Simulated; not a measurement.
**Optical response of a layer of TiSeS (model structure)**

The cell holds 3 atoms: 1 Se, 1 Ti and 1 S. Its edges and angles: a = 3.472 Å, b = 3.472 Å, c = 30.186 Å, α = 90.0°, β = 90.0°, γ = 120.0°. All Sn replaced by Ti in a single layer of SnSeS; then relaxed. Vacuum lies along c.

```xyz
3
Lattice="3.4722 0.0000 0.0000 -1.7361 3.0070 0.0000 0.0000 0.0000 30.1856" Properties=species:S:1:pos:R:3
Se    0.0000    0.0000   11.0248
Ti    0.0000    2.0047    9.3958
S     1.7361    1.0023    8.0555
```

```yaml
method: DFT, PBE, plane-wave PAW, default files, scalar-relativistic, independent-particle optical response without local fields (and 2 further levels or steps)
program: unnamed code
settings_of_one_run: response mesh 21×21×1, line width 0.05 eV, carrier damping 0.03 eV, cutoff 420 eV, Fermi-Dirac occupations, smearing width 0.05 eV, geometry relaxed
cost: 3 runs, 1.8 min in all on 4 threads of Intel Xeon Platinum 8488C (Sapphire Rapids), shared host (the runs of this entry)
notes: Values taken over the cell’s volume include its vacuum. The program’s warnings: optics band completion and optics on partly filled bands. The Fermi-Dirac width of 0.05 eV acts as an electron temperature of 580 K in the carriers’ term. The carriers’ damping of 0.03 eV is typed, not computed; it shapes the response at the lowest energies. The run has no spin polarisation; magnetic order or correlation, untested here, could change the spectrum.
gap_on_the_path: 0 eV
strongest_absorbance_peak: 1.26 eV
peak_absorbance: 22.3 %
```

At this level (PBE, independent particles) the TiSeS sheet is metallic or nearly so and absorbs 4.1 % of green light at normal incidence. In the base run the highest peak of the absorbance, the carriers’ rise at the lowest energies apart, is 22.3 % of normally incident light, at 1.26 eV (E ∥ x, up to 12 eV).

[Logs are printed without paths, hosts, clocks, repeated set-up lines and the standing remarks that a program may print on its own settings, such as how far it seeks lower states.]

[Hosts, paths, dates, database ids (printed as entryN), source tags and the programs' standing remarks are cut or masked in the printed files.]
